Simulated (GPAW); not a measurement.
# Dielectric function and optical constants of NaScSe2, part 2 of 2

Wanted: where NaScSe2 starts to absorb, how strongly, and its refractive index.

GPAW 26.7.0; DFT, PBE, plane-wave PAW (GPAW data sets), scalar-relativistic, RPA, optical limit.

So far. Step 2 (Ground state): There is a gap, 1.30 eV on this mesh (points off the mesh can give less), so no carriers' term is needed.

## Step 4: Dielectric function, RPA

Local fields let the induced charge screen the field inside the cell, which as a rule lowers ε, most along directions where the density is uneven.

This step: DFT, PBE, plane-wave PAW (GPAW data sets), scalar-relativistic, RPA, optical limit (GPAW 26.7.0).

Contents of df.py:

```python
from gpaw.response.df import DielectricFunction

df = DielectricFunction('full.gpw', frequencies={'type': 'nonlinear', 'domega0': 0.03, 'omega2': 8},
                        ecut=60,
                        eta=0.15,
                        nbands=59,
                        txt='df.txt')
for direction in ['x', 'z']:
    df.get_dielectric_function(xc='RPA', direction=direction, filename=f'df_{direction}.csv')
```

Launch:

```sh
OMP_NUM_THREADS=1 python df.py
```

Numbers of over 12 decimals in the logs are rounded to 6 here.

Log:

```text
Using integrator: PointIntegrator
NonLinearFrequencyDescriptor(from 0.000 to 81.130 eV, 521 points)
Nonperiodic BCs:  [False False False]
Using integrator: PointIntegrator
NonLinearFrequencyDescriptor(from 0.000 to 81.130 eV, 521 points)
Nonperiodic BCs:  [False False False]

Calculating chi0 body with:
    Ground state adapter containing:
    Number of spins: 1
    Number of kpoints: 729
    Number of irreducible kpoints: 85
    Number of completely occupied states: 15
    Number of partially occupied states: 15

    Linear response parametrization:
    q_c: [0.0, 0.0, 0.0]
    Number of frequency points: 521
    Planewave cutoff: 60.0
    Number of bands: 59
    Number of planewaves: 105
    Broadening (eta): 0.15

Integrating chi0 body.

Symmetries of q_c:
    Direct symmetries (Uq -> q): 12
    Indirect symmetries (TUq -> q): 0
In total 12 allowed symmetries.

85 groups of equivalent kpoints. 88.340192% reduction.

Integral kind: spectral function

Calculating chi0 optical extensions with:
    Ground state adapter containing:
    Number of spins: 1
    Number of kpoints: 729
    Number of irreducible kpoints: 85
    Number of completely occupied states: 15
    Number of partially occupied states: 15

    Linear response parametrization:
    Number of frequency points: 521
    Planewave cutoff: 60.0
    Number of bands: 59
    Number of planewaves: 105
    Broadening (eta): 0.15
Integrating chi0 head and wings.

Symmetries of q_c:
    Direct symmetries (Uq -> q): 12
    Indirect symmetries (TUq -> q): 0
In total 12 allowed symmetries.

85 groups of equivalent kpoints. 88.340192% reduction.

Integral kind: spectral function wings
```

Elapsed: 2.9 min, on 1 thread of Arm Neoverse V1, shared host; peak memory 0.59 GiB.

Numbers from this step:

- electronic dielectric constant ε∞, mean over x, y and z (by symmetry where fewer were run): 6.463
- main peak of Im epsilon, first axis: 2.574 eV
- centre of weight of the strongest loss peak in the window: 16.48 eV

Some rows of df_x.csv (energy; Re and Im without local fields; Re and Im with them):

```text
0.000000, 8.282690, -0.000000, 7.348149, -0.000000
0.555532, 8.475456, 0.110305, 7.512637, 0.094041
1.143969, 9.240497, 0.319170, 8.163361, 0.270586
1.768324, 11.738379, 1.504066, 10.267753, 1.249047
2.431988, 10.691436, 9.207060, 9.731499, 7.588310
3.138794, 5.756218, 6.260051, 5.390738, 5.663149
3.893091, 6.572142, 7.652236, 5.643691, 6.354323
4.699832, 1.642175, 7.670897, 1.915761, 6.725318
5.564682, -0.059559, 5.504878, 0.093872, 5.171309
6.494155, 1.391195, 3.553419, 1.018276, 3.160579
7.495775, 0.401401, 4.523370, 0.214894, 3.887770
8.578281, -0.352115, 4.437422, -0.165828, 3.322652
9.751884, -0.640141, 3.030331, -0.064721, 2.181516
11.028587, -1.101744, 2.301394, -0.206591, 2.039809
12.422601, -0.909862, 1.190874, -0.399606, 1.385482
13.950874, -0.422621, 0.728818, -0.198297, 0.833072
15.633783, -0.100563, 0.551376, 0.154823, 0.568771
17.496047, 0.199438, 0.339714, 0.322945, 0.389057
19.567954, 0.362927, 0.254601, 0.466187, 0.331945
```

Values under the direct gap are tails of Lorentzian lines. The Im ε by photon energy; read off at these points:

| photon energy (eV) | E ∥ x | E ∥ z |
| --- | --- | --- |
| 0.00 | 0 | 0 |
| 0.50 | 0.0832 | 0.0228 |
| 1.00 | 0.211 | 0.0519 |
| 1.50 | 0.552 | 0.101 |
| 2.00 | 3.14 | 0.241 |
| 2.50 | 8.41 | 1.37 |
| 2.59 | 8.70 | 1.85 |
| 3.00 | 5.07 | 2.26 |
| 3.50 | 4.67 | 1.96 |
| 4.00 | 6.82 | 2.54 |
| 4.29 | 7.66 | 3.09 |
| 4.50 | 7.25 | 3.76 |
| 5.00 | 6.69 | 3.15 |
| 5.50 | 5.39 | 5.06 |
| 6.00 | 4.10 | 4.92 |
| 6.50 | 3.17 | 4.58 |
| 7.00 | 3.69 | 5.26 |
| 7.27 | 4.16 | 6.59 |
| 7.44 | 4.01 | 7.26 |
| 7.50 | 3.88 | 7.17 |
| 8.00 | 3.23 | 3.90 |
| 8.50 | 3.48 | 2.63 |
| 9.00 | 2.92 | 2.12 |
| 9.50 | 2.24 | 1.83 |
| 10.00 | 2.24 | 1.91 |
| 10.50 | 2.16 | 2.03 |
| 11.00 | 2.04 | 1.85 |
| 11.50 | 1.89 | 1.79 |
| 12.00 | 1.55 | 1.81 |
| 12.50 | 1.36 | 1.69 |
| 13.00 | 1.13 | 1.37 |
| 13.50 | 1.03 | 1.36 |
| 14.00 | 0.822 | 1.14 |
| 14.50 | 0.786 | 1.07 |
| 15.00 | 0.639 | 0.892 |
| 15.50 | 0.548 | 0.701 |
| 16.00 | 0.627 | 0.717 |
| 16.50 | 0.465 | 0.625 |
| 17.00 | 0.398 | 0.659 |
| 17.50 | 0.389 | 0.577 |
| 18.00 | 0.434 | 0.584 |
| 18.50 | 0.356 | 0.462 |
| 19.00 | 0.356 | 0.430 |
| 19.50 | 0.332 | 0.430 |
| 20.00 | 0.357 | 0.374 |
| 20.50 | 0.333 | 0.374 |
| 21.00 | 0.282 | 0.308 |
| 21.50 | 0.252 | 0.280 |

Table of Re ε by photon energy:

| photon energy (eV) | E ∥ x | E ∥ z |
| --- | --- | --- |
| 0 | 7.35 | 4.69 |
| 1 | 7.94 | 4.85 |
| 2 | 11.1 | 5.58 |
| 3 | 5.24 | 5.28 |
| 4 | 5.40 | 5.26 |
| 5 | 1.66 | 4.79 |
| 6 | -0.114 | 2.89 |
| 7 | 1.30 | 2.74 |
| 8 | 0.243 | -1.37 |
| 9 | -0.423 | -0.343 |
| 10 | -0.178 | 0.467 |
| 11 | -0.197 | 0.338 |
| 12 | -0.431 | 0.244 |
| 13 | -0.259 | 0.0529 |
| 14 | -0.182 | 0.00490 |
| 15 | -0.0436 | -0.0602 |
| 16 | 0.116 | 0.176 |
| 17 | 0.240 | 0.266 |
| 18 | 0.348 | 0.308 |
| 19 | 0.419 | 0.370 |
| 20 | 0.492 | 0.422 |
| 21 | 0.500 | 0.443 |

The refractive index n and extinction k by photon energy:

| photon energy (eV) | n, E ∥ x | k, E ∥ x | n, E ∥ z | k, E ∥ z |
| --- | --- | --- | --- | --- |
| 0 | 2.71 | 0 | 2.17 | 0 |
| 1 | 2.82 | 0.0375 | 2.20 | 0.0118 |
| 2 | 3.37 | 0.465 | 2.36 | 0.0510 |
| 3 | 2.50 | 1.01 | 2.35 | 0.480 |
| 4 | 2.65 | 1.29 | 2.36 | 0.540 |
| 5 | 2.07 | 1.62 | 2.29 | 0.687 |
| 6 | 1.41 | 1.45 | 2.07 | 1.19 |
| 7 | 1.62 | 1.14 | 2.08 | 1.26 |
| 8 | 1.32 | 1.22 | 1.18 | 1.66 |
| 9 | 1.12 | 1.30 | 0.950 | 1.12 |
| 10 | 1.02 | 1.10 | 1.10 | 0.867 |
| 11 | 0.964 | 1.06 | 1.05 | 0.878 |
| 12 | 0.766 | 1.01 | 1.02 | 0.889 |
| 13 | 0.673 | 0.843 | 0.845 | 0.813 |
| 14 | 0.575 | 0.716 | 0.757 | 0.754 |
| 15 | 0.546 | 0.585 | 0.646 | 0.691 |
| 16 | 0.613 | 0.511 | 0.676 | 0.530 |
| 17 | 0.594 | 0.335 | 0.699 | 0.471 |
| 18 | 0.673 | 0.322 | 0.696 | 0.420 |
| 19 | 0.696 | 0.255 | 0.684 | 0.314 |
| 20 | 0.742 | 0.241 | 0.702 | 0.267 |
| 21 | 0.733 | 0.193 | 0.701 | 0.220 |

The Im ε, E ∥ x has structure finer than the step of the table below, so its rows give means over 1 eV, whole bins alone (the curve runs from 0 to 21.9 eV). Peaks (eV: height): without local fields 2.5: 10.2, 4.2: 9.14, 7.3: 4.89; with local fields 2.6: 8.72, 4.3: 7.66, 7.3: 4.16.

Values under the direct gap are tails of Lorentzian lines. Im ε, E ∥ x against photon energy; means over each step:

| photon energy (eV) | without local fields | with local fields |
| --- | --- | --- |
| 1 | 0.287 | 0.243 |
| 2 | 4.32 | 3.57 |
| 3 | 6.86 | 6.15 |
| 4 | 7.81 | 6.58 |
| 5 | 7.21 | 6.45 |
| 6 | 4.28 | 4.02 |
| 7 | 4.33 | 3.73 |
| 8 | 4.34 | 3.42 |
| 9 | 3.83 | 2.85 |
| 10 | 2.89 | 2.18 |
| 11 | 2.29 | 2.05 |
| 12 | 1.44 | 1.57 |
| 13 | 0.974 | 1.14 |
| 14 | 0.741 | 0.850 |
| 15 | 0.566 | 0.655 |
| 16 | 0.444 | 0.582 |
| 17 | 0.324 | 0.401 |
| 18 | 0.313 | 0.402 |
| 19 | 0.257 | 0.345 |
| 20 | 0.231 | 0.344 |
| 21 | 0.165 | 0.286 |

Values under the direct gap are tails of Lorentzian lines. The loss function −Im 1/ε at q → 0 by energy loss; read off at these points:

| energy loss (eV) | E ∥ x | E ∥ z |
| --- | --- | --- |
| 0.00 | 0 | 0 |
| 0.50 | 0.00149 | 0.00102 |
| 1.00 | 0.00335 | 0.00221 |
| 1.50 | 0.00672 | 0.00391 |
| 2.00 | 0.0234 | 0.00771 |
| 2.50 | 0.0576 | 0.0314 |
| 3.00 | 0.0954 | 0.0683 |
| 3.50 | 0.0914 | 0.0621 |
| 4.00 | 0.0902 | 0.0745 |
| 4.50 | 0.121 | 0.0996 |
| 5.00 | 0.141 | 0.0960 |
| 5.50 | 0.185 | 0.0981 |
| 6.00 | 0.244 | 0.151 |
| 6.50 | 0.285 | 0.155 |
| 7.00 | 0.241 | 0.150 |
| 7.50 | 0.257 | 0.139 |
| 8.00 | 0.308 | 0.228 |
| 8.50 | 0.287 | 0.361 |
| 9.00 | 0.335 | 0.459 |
| 9.50 | 0.440 | 0.546 |
| 10.00 | 0.443 | 0.493 |
| 10.50 | 0.461 | 0.489 |
| 11.00 | 0.485 | 0.523 |
| 11.50 | 0.501 | 0.548 |
| 12.00 | 0.600 | 0.542 |
| 12.50 | 0.668 | 0.593 |
| 13.00 | 0.838 | 0.726 |
| 13.50 | 0.908 | 0.734 |
| 14.00 | 1.16 | 0.876 |
| 14.50 | 1.27 | 0.930 |
| 15.00 | 1.56 | 1.12 |
| 15.44 | 1.79 | 1.39 |
| 15.50 | 1.76 | 1.41 |
| 16.00 | 1.54 | 1.31 |
| 16.50 | 2.10 | 1.40 |
| 16.64 | 2.21 | 1.37 |
| 17.00 | 1.84 | 1.31 |
| 17.50 | 1.52 | 1.37 |
| 18.00 | 1.40 | 1.34 |
| 18.39 | 1.44 | 1.55 |
| 18.50 | 1.38 | 1.53 |
| 19.00 | 1.18 | 1.34 |
| 19.50 | 1.03 | 1.23 |
| 20.00 | 0.966 | 1.18 |
| 20.50 | 1.01 | 1.08 |
| 21.00 | 0.857 | 1.06 |
| 21.50 | 0.737 | 0.832 |

From ε follow the optical constants at some laser and lamp lines:

| wavelength (nm) | n x | k x | R (%) x | 1/α x | n z | k z | R (%) z | 1/α z |
| --- | --- | --- | --- | --- | --- | --- | --- | --- |
| 800 | 3.04 | 0.103 | 25.5 | 620 nm | 2.26 | 0.024 | 15.0 | 2.6 µm |
| 633 | 3.36 | 0.412 | 29.9 | 122 nm | 2.35 | 0.047 | 16.3 | 1.1 µm |
| 450 | 2.55 | 1.421 | 30.2 | 25 nm | 2.43 | 0.441 | 18.8 | 81 nm |
| 365 | 2.42 | 0.989 | 23.6 | 29 nm | 2.30 | 0.410 | 16.9 | 71 nm |
| 308 | 2.65 | 1.309 | 29.5 | 19 nm | 2.36 | 0.538 | 18.5 | 46 nm |
| 248 | 2.07 | 1.617 | 31.2 | 12 nm | 2.29 | 0.687 | 19.0 | 29 nm |
| 193 | 1.43 | 1.083 | 19.2 | 14 nm | 2.02 | 1.121 | 22.2 | 14 nm |

Below the direct gap, k and the depth come from the tails of the Lorentzian lines, not from transitions.

Rows near the edge hang on the gap, which this functional as a rule makes too small, and phonon-assisted absorption is left out.

## Step 5: Outcome

| Quantity | Value |
| --- | --- |
| electronic dielectric constant ε∞, mean over x, y and z (by symmetry where fewer were run) (RPA) | 6.46 |
| main peak of Im epsilon, first axis | 2.57 eV |
| centre of weight of the strongest loss peak in the window, first axis | 16.5 eV |

In words: At this level (PBE, RPA) NaScSe2 has a mean ε∞ = 6.46 and n = 2.78 at 1550 nm (E ∥ x), and Im ε peaks at 2.6 eV (E ∥ x). On the mesh the gap is 1.29 eV and the least direct gap 1.94 eV, so on this mesh the band edges lie at different points. Local fields change the static value along x from 8.28 to 7.35 (-11 %). Distinct maxima of Im ε, read by a parabola through the highest points, lie at 2.57 eV (8.7), 3.18 eV (5.7), 4.29 eV (7.7) and 5.00 eV (6.7) for E ∥ x. The static values by axis are 7.35 (x), 4.69 (z). Excitons and phonon-assisted transitions are missing; PBE gaps are as a rule too small, which pulls the onset down and ε∞ up. The sum runs over mesh points, so small or evenly spaced maxima can still be ripples of the mesh. In this version of GPAW the matrix elements of the optical limit are incomplete, which can lower ε − 1 by up to a tenth where first-row anions or d states rule, and shift it by more in d metals.

[Machine, clock and banner lines and Python warnings are left out of the logs.]

[Logs are printed without paths, hosts, clocks, repeated set-up lines and the standing remarks that a program may print on its own settings, such as how far it seeks lower states.]

[Hosts, paths, dates, database ids (printed as entryN), source tags and the programs' standing remarks are cut or masked in the printed files.]
